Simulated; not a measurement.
**Sr2ScSbO6: spectral function in the small cell's zone**

Wanted: the spectral function A(k,E) of Sr2ScSbO6 along the parent's path. Spin–orbit coupling is left out of the bands unless a step names it.

Program: an electronic-structure code. Level of theory: DFT, r2SCAN, plane-wave PAW, default files, scalar-relativistic. Results are calculated unless marked as measured.

## 1. Set-up

It takes space group P2_1/c (No. 14, monoclinic). The conventional cell has a = 5.772 Å, b = 5.752 Å, c = 9.964 Å, α = 90.00°, β = 125.33°, γ = 90.00°. Sb has 6 O at 2.01 Å nearest. Sr has 12 O at 2.60 to 3.18 Å nearest. Nearest to Sc lie 6 O at 2.10 Å. O has 1 Sb at 2.01 Å and 1 Sc at 2.10 Å and 4 Sr at 2.60 to 3.18 Å nearest. Nearest to O lie 1 Sb at 2.01 Å and 1 Sc at 2.10 Å and 4 Sr at 2.64 to 3.18 Å. Nearest to O lie 1 Sb at 2.01 Å and 1 Sc at 2.10 Å and 4 Sr at 2.65 to 3.17 Å. Farther neighbours and most contacts between anions are not listed.

## 2. Effective bands

The supercell folds the bands of 2 small cells together. Projecting each state on the small cell's wave vectors undoes that and gives the initial-state part of what angle-resolved photoemission maps, without matrix elements.

Contents of input.yaml:

```yaml
crystal:
  lattice:
    - [5.771993, 0.0, 0.0]
    - [0.0, 5.751533, 0.0]
    - [-5.761958, 0.0, 8.128504]
  atoms:
    - { symbol: Sb, position: [0.0, 0.5, 0.0] }
    - { symbol: Sb, position: [0.0, 0.0, 0.5] }
    - { symbol: Sr, position: [0.246247, 0.989364, 0.248959] }
    - { symbol: Sr, position: [0.246247, 0.510636, 0.748959] }
    - { symbol: Sr, position: [0.753753, 0.010636, 0.751041] }
    - { symbol: Sr, position: [0.753753, 0.489364, 0.251041] }
    - { symbol: Sc, position: [0.5, 0.0, 0.0] }
    - { symbol: Sc, position: [0.5, 0.5, 0.5] }
    - { symbol: O, position: [0.296904, 0.505019, 0.243904] }
    - { symbol: O, position: [0.296904, 0.994981, 0.743904] }
    - { symbol: O, position: [0.703096, 0.494981, 0.756096] }
    - { symbol: O, position: [0.703096, 0.005019, 0.256096] }
    - { symbol: O, position: [0.199371, 0.73738, 0.473285] }
    - { symbol: O, position: [0.199371, 0.76262, 0.973285] }
    - { symbol: O, position: [0.800629, 0.26262, 0.526715] }
    - { symbol: O, position: [0.800629, 0.23738, 0.026715] }
    - { symbol: O, position: [0.768014, 0.727236, 0.028429] }
    - { symbol: O, position: [0.768014, 0.772764, 0.528429] }
    - { symbol: O, position: [0.231986, 0.272764, 0.971571] }
    - { symbol: O, position: [0.231986, 0.227236, 0.471571] }
kpoints:
  mp_grid: { grid: [6, 4, 4] }
  band_path:
    path:
      - [0.0, 0.0, 0.0]
      - [0.0, 0.5, 0.0]
      - [0.0, 0.5, 0.5]
      - [0.0, 0.0, 0.5]
      - [0.0, 0.0, 0.0]
      - [-0.5, 0.0, 0.5]
      - [-0.5, 0.5, 0.5]
      - [0.0, 0.5, 0.0]
      - [-0.5, 0.5, 0.0]
      - [-0.5, 0.0, 0.0]
    npoints: 5
scf:
  occupations: { method: fermi_dirac, width: 0.02 }
  n_extra_bands: 16
hamiltonian:
  xc: r2scan
  pseudopotentials: { kind: paw }
output:
  forces: true
  stress: true
  dos:
    projected:
      site_lists:
        Sb1: [0, 1]
        Sr3: [2, 3, 4, 5]
        Sc7: [6, 7]
        O9: [8, 9, 10, 11]
        O13: [12, 13, 14, 15]
        O17: [16, 17, 18, 19]
    de: 0.05
    e_range: [-30, 12]
    nscf_kmesh: { grid: [8, 6, 6] }
  fatbands: true
  eigenstates:
    kpoints:
      - [0.0, 0.0, 0.0]
      - [0.0, 0.06252767, 0.0]
      - [0.0, 0.12505533, 0.0]
      - [0.0, 0.187583, 0.0]
      - [0.0, 0.25011067, 0.0]
      - [0.0, 0.31263833, 0.0]
      # [... 44 more points ...]
      - [-0.5, 0.124891, 0.0]
      - [-0.5, 0.0624455, 0.0]
    e_range: [-7.0, 6.0]
    unfold: { supercell_matrix: [[0, 0, -1], [1, -1, 0], [-1, -1, 0]] }
```

On the command line:

```bash
> dft run input.yaml --threads 4 --pin off --max-ram 10240MiB --backend cpu --events-out ev --progress --plain --runs-dir out
```

Numbers of over 12 decimals in the logs are rounded to 6 here.

The program printed:

```text
scf.n_extra_bands = 16 over 82 filled bands (N_el = 164.0): the run solves 98 bands
Engine: dft, aarch64-unknown-linux-gnu
Pseudopotentials: kind: paw
Pseudopotential: Sb, paw, valence charge 15, recommended cutoff 500 eV (meta_gga), Sb.paw
Pseudopotential: Sr, paw, valence charge 10, recommended cutoff 500 eV (meta_gga), Sr.paw
Pseudopotential: Sc, paw, valence charge 11, recommended cutoff 500 eV (meta_gga), Sc.paw
Pseudopotential: O, paw, valence charge 6, recommended cutoff 500 eV (meta_gga), O.paw
Functional definition: r2SCAN
  parameter k0 = 0.174
  parameter k1 = 0.065
  parameter a1 = 4.9479
  exchange = r2scan_x(k0 = k0, k1 = k1, a1 = a1)
  correlation = r2scan_c
Crystal: 20 atoms, lattice volume = 269.849 Å³
Basis set: ecut = 500 eV, 6861 PW (Γ), exchange–correlation on 180×180×300 points (64 copies of the dense FFT grid, shifted against one another)
Bands: 98, of which v1, the nominal top of the filled ones, is band 82 counted from 1 (81 counted from 0)
Symmetry: 4 space group operations
Space group: P21/c (ITA 14), of the structure as read, at distance tolerance 6.5e-5 Å
k-points: 42 of 96
Non-local potential: Sb, projectors of the file, l = 0: 2, l = 1: 2, l = 2: 2, l = 3: 2
Non-local potential: Sr, projectors of the file, l = 0: 3, l = 1: 2, l = 2: 2
Non-local potential: Sc, projectors of the file, l = 0: 3, l = 1: 2, l = 2: 3, l = 3: 1
Non-local potential: O, projectors of the file, l = 0: 2, l = 1: 2, l = 2: 1
PAW form: soft (Blöchl's): semilocal exchange-correlation on the pseudo side does not see the compensation charge
PAW frozen core: Sb, regenerated for the run's functional (the file was generated under x = pbe(κ = 0.804, μ = 0.219515), c = pbe(β = 0.066725))
PAW frozen core: Sr, regenerated for the run's functional (the file was generated under x = pbe(κ = 0.804, μ = 0.219515), c = pbe(β = 0.066725))
PAW frozen core: Sc, regenerated for the run's functional (the file was generated under x = pbe(κ = 0.804, μ = 0.219515), c = pbe(β = 0.066725))
PAW frozen core: O, regenerated for the run's functional (the file was generated under x = pbe(κ = 0.804, μ = 0.219515), c = pbe(β = 0.066725))
PAW one-centre angular grid: Sb, 590 points (default); XC on 160 Gauss nodes
PAW one-centre angular grid: Sr, 302 points (default); XC on 160 Gauss nodes
PAW one-centre angular grid: Sc, 590 points (default); XC on 160 Gauss nodes
PAW one-centre angular grid: O, 302 points (default); XC on 160 Gauss nodes
Initial density: superposition of atomic densities (neutral atoms: chi_scale 0, normalization atom), corrected by the library's trained network
Initial wavefunctions: pseudopotential atomic-orbital guess
Functional: x = r2scan, c = r2scan; τ floored in thin density (d = 2e-4 eV/Å³)
SCF iter   1: F=—  HF=-38350.346770 eV  |F-HF|=—  |Δ(HF+E_count)|=         —  Δρ=1.05e-2  dr2=3.20e-1  dr2_τ=7.96e-1  ethr=1.77e-3  ⟨swp⟩=8.4  Hψ=20163  notcnv=0  defer=92
preconditioner: auto → Resta (q_TF=auto, 2.511 Å⁻¹)  ε∞=3.9  [insulator: Δε(μ)=4.320 eV  Ē_g=14.613 eV  σ=0.020 eV  W_gap=1.00  n_scr=66 (ndim 8)  ℏωp=24.8 eV  f_vac=0.000  D(μ)=0.00/eV (n_scr^D=0)  ε∞_Penn≈3.9]
SCF iter   2: F=—  HF=-38350.867172 eV  |F-HF|=—  |Δ(HF+E_count)|=   5.20e-1  Δρ=5.25e-3  dr2=4.17e-2  dr2_τ=7.85e-3  ethr=1.95e-4  ⟨swp⟩=3.0  Hψ=8183  notcnv=0  defer=338
SCF iter   3: F=—  HF=-38350.863187 eV  |F-HF|=—  |Δ(HF+E_count)|=   3.99e-3  Δρ=1.92e-3  dr2=5.97e-3  dr2_τ=5.56e-4  ethr=2.55e-5  ⟨swp⟩=3.0  Hψ=5704  notcnv=0  defer=338
SCF iter   4: F=—  HF=-38350.862874 eV  |F-HF|=—  |Δ(HF+E_count)|=   3.13e-4  Δρ=2.82e-4  dr2=1.08e-4  dr2_τ=2.88e-5  ethr=3.64e-6  ⟨swp⟩=2.0  Hψ=5582  notcnv=0  defer=338
SCF iter   5: F=—  HF=-38350.862933 eV  |F-HF|=—  |Δ(HF+E_count)|=   5.94e-5  Δρ=7.41e-5  dr2=9.45e-6  dr2_τ=1.47e-6  ethr=6.56e-8  ⟨swp⟩=2.0  Hψ=7138  notcnv=0  defer=338
SCF iter   6: F=—  HF=-38350.862742 eV  |F-HF|=—  |Δ(HF+E_count)|=   1.92e-4  Δρ=3.67e-5  dr2=2.92e-6  dr2_τ=4.14e-7  ethr=5.76e-9  ⟨swp⟩=2.0  Hψ=6802  notcnv=0  defer=338
SCF iter   7: F=—  HF=-38350.862741 eV  |F-HF|=—  |Δ(HF+E_count)|=   4.41e-7  Δρ=1.05e-5  dr2=2.39e-7  dr2_τ=3.82e-8  ethr=1.78e-9  ⟨swp⟩=2.0  Hψ=6208  notcnv=0  defer=338
SCF iter   8: F=-38350.862741 eV  HF=-38350.862741 eV  |F-HF|=1.00e-8  |Δ(HF+E_count)|=   1.66e-8  Δρ=2.46e-6  dr2=1.29e-8  dr2_τ=1.31e-9  ethr=6.10e-11  ⟨swp⟩=15.5  Hψ=22031  notcnv=0
SCF 1 converged in 8 iterations: F = -38350.862741 eV  dr2 = 1.29e-8
  greatest PAW one-centre occupation: 0.998 electrons in one spin orbital (limit 2), on the Sc atom at site 7 (counted from 0), in its partial waves of l = 0
NSCF: frozen V_eff on 46 k-points
NSCF: frozen V_eff on 104 k-points
[...]
SCF converged after 8 iterations
Free energy (F): -38350.862741 eV
Harris-Foulkes:  -38350.862741 eV  (|F-HF|=1.00e-8)
Internal energy: -38350.862741 eV  (E = F + TS)
E sigma→0 (E₀):  -38350.862741 eV
Fermi energy:    10.526223 eV
--- Per-component energies (eV) ---
  E_band       = -915.426235
  E_kinetic    = 4047.370364
  E_local      = -10892.448802  (includes V_loc(G=0)·N_el)
  E_nonlocal   = 2271.885728
  E_hartree    = 3942.800232
  E_xc         = -2002.373868
  E_vxc        = -2484.689251  (∫ρ·V_xc dr)
  E_paw        = -23931.530071  (= ΣΔE_a)
  E_vpaw       = -1895.281706  (= ΣTr[D̂ρ^β])
  E_aug_tail   = 0.012284  (compensation charges beyond the density's cutoff)
  E_vtau       = 152.119250  (kinetic-family band-sum trace: ∫τ·v_τ [+ j·A + Jᵃ·Aᵃ] dr)
  E_ewald      = -11786.146261
  E_core_change = -0.432347  (= ΣΔE_core)
  E_smearing   = -0.000000  (= −TS)
  E_closure    = -0.000000  (closes the sum)
  Σ components = -38350.862741   (vs F -38350.862741, Δ=0.00e0)
--- Forces (eV/Å), atoms counted from 1 ---
  atom   1  Sb     0.00000000     0.00000000     0.00000000
  atom   2  Sb     0.00000000     0.00000000     0.00000000
  atom   3  Sr    -0.01809859    -0.03084866     0.01752204
  atom   4  Sr    -0.01809859     0.03084866     0.01752204
  atom   5  Sr     0.01809859     0.03084866    -0.01752204
  atom   6  Sr     0.01809859    -0.03084866    -0.01752204
  atom   7  Sc     0.00000000     0.00000000     0.00000000
  atom   8  Sc     0.00000000     0.00000000     0.00000000
  atom   9  O      0.00773352    -0.00001913    -0.31073560
  atom  10  O      0.00773352     0.00001913    -0.31073560
  atom  11  O     -0.00773352     0.00001913     0.31073560
  atom  12  O     -0.00773352    -0.00001913     0.31073560
  atom  13  O     -0.24295718     0.24221178    -0.04278639
  atom  14  O     -0.24295718    -0.24221178    -0.04278639
  atom  15  O      0.24295718    -0.24221178     0.04278639
  atom  16  O      0.24295718     0.24221178     0.04278639
  atom  17  O      0.19598259    -0.20958181    -0.01689948
  atom  18  O      0.19598259     0.20958181    -0.01689948
  atom  19  O     -0.19598259     0.20958181     0.01689948
  atom  20  O     -0.19598259    -0.20958181     0.01689948
  max |Σ_I F_I| component: 9.71e-17 eV/Å
--- Stress (GPa, compression-positive) ---
       -5.453219       0.000000       0.010028
        0.000000      -5.266729       0.000000
        0.010012       0.000000      -5.342937
  P = ⅓ Tr σ = -5.3543 GPa (-53.543 kbar)
--- Band table (eV; the first three rows and the last of 42) ---
  k-point 0: bands = [... 78 lower, 8.2896, 8.3558, 8.3997, 8.4322, 12.5798, 12.8517, 13.8633, 13.8844, ... 12 higher]
  k-point 1: bands = [... 78 lower, 8.2009, 8.2738, 8.4118, 8.4362, 12.8033, 13.0917, 13.8965, 13.9364, ... 12 higher]
  k-point 2: bands = [... 78 lower, 7.9885, 7.9885, 8.4315, 8.4315, 13.2069, 13.2069, 13.9771, 13.9771, ... 12 higher]
  k-point 41: bands = [... 78 lower, 7.5995, 7.5995, 8.4135, 8.4135, 12.6455, 12.6455, 14.1134, 14.1134, ... 12 higher]
```

The job ended after 3.2 min (4 threads of Arm Neoverse V2, shared host; peak memory 2.3 GiB; 13 min of CPU time).

Numbers from this step:

| Property | Result |
| --- | --- |
| free energy | -38350.8627 eV |
| Fermi energy | 10.53 eV |
| symmetry operations | 4 |
| pressure | -5.354 GPa |
| gap on the k-mesh | 4.144 eV |
| zero of energy | valence-band maximum |
| share of occupied states in no projected shell | 0.0105 of the occupied states in the window |
| gap on the path | 4.143 eV |
| least direct gap on the path | 4.148 eV |
| valence top on path | 5.00e-4 eV |

A(k,E), total over k along the path and E. Zero: valence-band maximum.

Values in eV⁻¹, 12 rows by 16 columns, each cell a mean:
```
3.5 3.6 2.2 1.0 0.5 1.1 2.9 3.7 3.5 3.9 3.2 2.3 1.1 0.9 1.1 2.3
1.9 1.0 1.4 1.8 1.9 1.8 1.1 1.6 1.9 1.0 0.9 1.2 1.7 1.9 1.4 1.0
2.6 3.0 2.3 1.2 0.9 1.0 2.2 2.7 2.6 3.1 2.9 2.5 1.7 1.1 2.1 2.8
0.8 0.2 0.1 0.7 0.9 0.9 0.5 0.7 0.9 0.3 0.1 0.1 0.3 0.7 0.2 0.1
0.1 0.1 0.1 0.1 0.1 0.1 0.1 0.1 0.1 0.1 0.1 0.1 0.1 0.1 0.1 0.1
0.1 0.1 0.1 0.1 0.1 0.1 0.1 0.1 0.1 0.1 0.1 0.1 0.1 0.1 0.1 0.1
0.2 0.1 0.1 0.1 0.1 0.1 0.1 0.2 0.2 0.2 0.1 0.1 0.1 0.1 0.1 0.1
3.4 2.8 1.8 1.2 1.2 1.3 2.0 3.1 3.5 3.2 2.9 2.5 1.8 1.6 1.7 2.6
4.7 5.1 5.6 6.0 5.7 5.6 5.8 5.0 4.6 4.7 4.1 4.4 5.2 5.3 5.0 4.3
2.9 3.5 4.3 4.5 4.7 5.0 4.0 3.1 2.9 3.4 5.0 5.1 4.4 4.2 4.6 5.2
2.1 1.7 1.5 1.5 1.9 1.5 1.4 1.9 2.1 1.7 1.1 1.0 1.7 2.1 1.8 1.0
2.6 2.6 2.4 2.5 2.2 2.5 2.6 2.6 2.6 2.6 2.1 2.0 2.5 2.5 2.4 1.9
```
Columns: k along the path (Å⁻¹) from 0 to 3.62 (not evenly spaced); rows upwards: E (eV) from -4.61 to 7.79.

The electronic bands at the labelled points (eV, zero at the valence-band maximum; v1 is the highest filled band, c1 the lowest empty one):

```csv
point,v4,v3,v2,v1,c1,c2,c3,c4
Γ,-0.15,-0.08,-0.04,0.00,4.14,4.42,5.43,5.45
0.60 of the way,-0.32,-0.27,-0.24,-0.21,4.68,5.05,5.53,5.54
Z,-0.42,-0.42,-0.33,-0.33,5.17,5.17,5.62,5.62
0.40 of the way,-0.42,-0.42,-0.33,-0.33,5.30,5.30,5.61,5.61
D,-0.39,-0.39,-0.30,-0.30,5.55,5.55,5.61,5.61
0.40 of the way,-0.40,-0.40,-0.24,-0.24,5.31,5.31,5.59,5.59
B,-0.45,-0.45,-0.01,-0.01,4.77,4.77,5.54,5.54
0.40 of the way,-0.28,-0.20,-0.02,0.00,4.45,4.72,5.47,5.52
Γ,-0.15,-0.08,-0.04,0.00,4.14,4.42,5.43,5.45
0.40 of the way,-0.17,-0.13,-0.13,-0.10,4.40,4.74,5.47,5.50
A,-0.40,-0.40,-0.26,-0.26,5.13,5.13,5.60,5.60
0.60 of the way,-0.77,-0.77,-0.08,-0.08,4.47,4.47,5.67,5.67
E,-0.84,-0.84,-0.02,-0.02,4.21,4.21,5.68,5.68
0.40 of the way,-0.83,-0.83,-0.09,-0.09,4.49,4.49,5.67,5.67
Z,-0.42,-0.42,-0.33,-0.33,5.17,5.17,5.62,5.62
0.40 of the way,-0.60,-0.60,-0.21,-0.21,4.90,4.90,5.66,5.66
C2,-0.38,-0.38,-0.36,-0.36,4.63,4.63,5.79,5.79
0.60 of the way,-0.43,-0.39,-0.34,-0.24,5.12,5.23,5.63,5.66
Y2,-0.36,-0.29,-0.24,-0.23,5.49,5.53,5.56,5.61
```

Of the projections kept (Sb s, Sb p, Sr s, Sc s, Sc d, O s, O p, not projected), the largest for each band there; the rest of the weight can lie on other orbitals:

```csv
point,v4,v3,v2,v1,c1,c2,c3,c4
Γ,O p 0.97,O p 0.98,O p 0.98,O p 0.98,Sc d 0.37,Sb s 0.25,Sc d 0.80,Sc d 0.80
Z,O p 0.97,O p 0.97,O p 0.97,O p 0.97,Sb s 0.30,Sb s 0.30,Sc d 0.78,Sc d 0.78
D,O p 0.98,O p 0.98,O p 0.98,O p 0.98,Sc d 0.80,Sc d 0.80,Sc d 0.81,Sc d 0.81
B,O p 0.96,O p 0.96,O p 0.98,O p 0.98,Sb s 0.30,Sb s 0.30,Sc d 0.83,Sc d 0.83
Γ,O p 0.97,O p 0.98,O p 0.98,O p 0.98,Sc d 0.37,Sb s 0.25,Sc d 0.80,Sc d 0.80
A,O p 0.97,O p 0.97,O p 0.98,O p 0.98,Sb s 0.31,Sb s 0.31,Sc d 0.79,Sc d 0.79
```

Peaks of A(k,E) at the labelled points: for each region the eleven nearest the zero at most, each over 6 % of that point's highest, and the highest may be left out; weight and spread sum the levels within three half widths or 0.3 eV, so near peaks share levels. Peaks of the spectral function, the first 40 of 88 rows:

```csv
point,weight on,E (eV),A (1/eV),weight near the peak,rms spread of levels (eV)
Γ,total,-4.01,8.869,2.995,0.03
Γ,total,-3.39,0.82,0.114,0.059
Γ,total,-2.65,9.254,2.852,0.014
Γ,total,-2.07,6.76,2.063,0.046
Γ,total,-0.89,8.472,2.876,0.053
Γ,total,-0.55,9.508,3.675,0.13
Γ,total,-0.09,7.924,2.936,0.056
Γ,total,4.41,3.229,0.996,0.041
Γ,total,5.45,9.096,2.938,0.04
Γ,total,6.45,3.733,1.915,0.149
Γ,total,6.75,4.687,1.933,0.095
C,total,-4.15,4.309,2.01,0.088
C,total,-3.73,3.586,1,0.027
C,total,-3.11,3.23,0.891,0
C,total,-2.37,6.788,2.082,0.045
C,total,-2.01,5.016,1.989,0.083
C,total,-1.87,5.297,1.989,0.083
C,total,-1.49,9.7,4.135,0.112
C,total,-1.25,8.085,6.056,0.191
C,total,-1.01,6.629,5.023,0.19
C,total,-0.81,7.155,3.14,0.117
C,total,-0.21,3.597,1.063,0.025
C_2,total,-4.15,4.309,2.01,0.088
C_2,total,-3.73,3.586,1,0.027
C_2,total,-3.11,3.23,0.891,0
C_2,total,-2.37,6.788,2.082,0.045
C_2,total,-2.01,5.016,1.989,0.083
C_2,total,-1.87,5.297,1.989,0.083
C_2,total,-1.49,9.7,4.135,0.112
C_2,total,-1.25,8.085,6.056,0.191
C_2,total,-1.01,6.629,5.023,0.19
C_2,total,-0.81,7.155,3.14,0.117
C_2,total,-0.21,3.597,1.063,0.025
Y_2,total,-3.95,6.374,2.005,0.026
Y_2,total,-3.57,4.283,1.886,0.097
Y_2,total,-3.41,3.884,1.886,0.097
Y_2,total,-2.59,3.98,1.148,0.028
Y_2,total,-1.97,5.694,3.884,0.171
Y_2,total,-1.69,8.139,3.82,0.132
Y_2,total,-1.31,11.71,3.765,0.046
```

Edge weights, by row:

```csv
state (among the solved points),E (eV),k1,k2,k3,weight
valence top,0.001,0.8333,0.8333,0,0.815
valence top,0.001,0.3333,0.3333,0,0.185
conduction bottom,4.144,0.5,0.5,0,0.977
conduction bottom,4.144,0,0,0,0.023
```

The DOS has structure finer than the step of the table below, so its rows give means over 1 eV, whole bins alone (the curve runs from -27.9 to 7.42 eV). Peaks (eV: height): total -26.9: 120, -18.7: 33.8, -17.4: 41.0, -15.0: 75.0; O 2p -1.8: 25.1, -1.4: 19.9, -0.8: 28.6, -0.3: 22.1; Sc 3d 5.6: 24.8; Sb 5p -17.4: 5.02, -4.5: 1.90, -4.0: 3.45, 5.6: 0.817; Sb 5s -18.7: 5.14, -7.4: 5.54, 4.9: 1.67.

* holds the states left over by the projection beside any projected weight of its own, shared among the starred shells. The DOS by E, zero at the valence-band maximum; means over each step; 7 of 14 lines; values in states/eV/cell:

```csv
E (eV),total,O 2p,Sc 3d,Sb 5p,Sb 5s,O 2s,Sr 4d*
-27,12.0,0.162,7.2e-5,0.0122,0.00172,0.176,0
-26,0,0,0,0,0,0,0
-25,0,0,0,0,0,0,0
-24,0,0,0,0,0,0,0
-23,0,0,0,0,0,0,0
-22,0,0,0,0,0,0,0
-21,0,0,0,0,0,0,0
-20,0,0,0,0,0,0,0
-19,3.97,0.114,0.0835,0.00140,0.605,2.62,0
-18,5.10,0.0252,0.0732,0.585,0.0127,3.72,0
-17,14.6,0.0584,0.296,0.881,0.00616,12.1,0
-16,0.364,6.7e-4,0.00577,4.4e-4,2.8e-5,0.329,0
-15,24.0,0.257,0.0445,0.0257,0.0273,1.26,0
-14,0.0227,1.3e-4,0,8.8e-6,8.8e-5,0.00250,0
-13,0,0,0,0,0,0,0
-12,0,0,0,0,0,0,0
-11,0,0,0,0,0,0,0
-10,0,0,0,0,0,0,0
-9,0,0,0,0,0,0,0
-8,0.970,0.487,0.0172,7.5e-4,0.322,0.114,0.00197
-7,3.03,1.49,0.0790,0.00215,0.989,0.416,0.00888
-6,0,0,0,0,0,0,0
-5,1.74,1.27,0.0451,0.282,9.2e-4,0.0316,0.00640
-4,10.3,7.55,0.422,1.68,0.00434,0.325,0.0618
-3,5.63,4.66,0.413,0.00320,1.7e-4,0.0195,0.0668
-2,20.5,18.1,1.14,0.0324,0.00618,0.106,0.335
-1,22.4,21.1,0.377,0.0720,0.00505,0.0704,0.359
0,7.44,7.22,0.0326,0.0132,0.00193,0.00968,0.0874
1,0,0,0,0,0,0,0
2,0,0,0,0,0,0,0
3,0,0,0,0,0,0,0
4,0.319,0.0674,0.108,7.4e-4,0.0949,0.0345,0.00572
5,4.24,1.04,1.38,0.0413,1.08,0.366,0.0885
6,11.4,1.28,9.06,0.215,0.162,0.101,0.344
```

Sums over each group's atoms; a table of it gives point samples, which can step over narrow peaks. The DOS of the group by E, zero at the valence-band maximum; 7 of 15 lines; values in states/eV:

```csv
E (eV),O17: O 2p,O13: O 2p,O9: O 2p,Sc7: Sc 3d,Sb1: Sb 5p,Sb1: Sb 5s,Sr3: Sr 5s
-20,0,0,0,0,0,0,0
-18,0.00127,0.00119,0.00125,0.00744,0.125,0.00126,0.0271
-16,0,0,0,0,0,0,0
-14,0,0,0,0,0,0,0
-12,0,0,0,0,0,0,0
-10,0,0,0,0,0,0,0
-8,0.0106,0.0106,0.0105,3.4e-5,3.7e-5,0.0208,1.5e-4
-6,0,0,0,0,0,0,0
-4,4.78,4.67,4.58,0.596,3.05,0.00742,0.0227
-2,6.39,6.44,6.01,1.69,0.0252,0.00487,0.255
0,1.50,1.50,1.28,0.0118,0.00268,0.00275,0.00183
2,0,0,0,0,0,0,0
4,6.2e-4,6.3e-4,4.8e-4,0.00335,8.3e-6,0.00272,9.9e-6
6,0.496,0.494,0.535,8.53,0.104,0.228,0.0479
```

[end of part 1 of 2]

[Logs are printed without paths, hosts, clocks, repeated set-up lines and the standing remarks that a program may print on its own settings, such as how far it seeks lower states.]

[Hosts, paths, dates, database ids (printed as entryN), source tags and the programs' standing remarks are cut or masked in the printed files.]

[Maps of the electrostatic potential energy from the program leave out the sawtooth potential of an applied field or a dipole correction, so their vacuum need not be flat; work functions include it.]
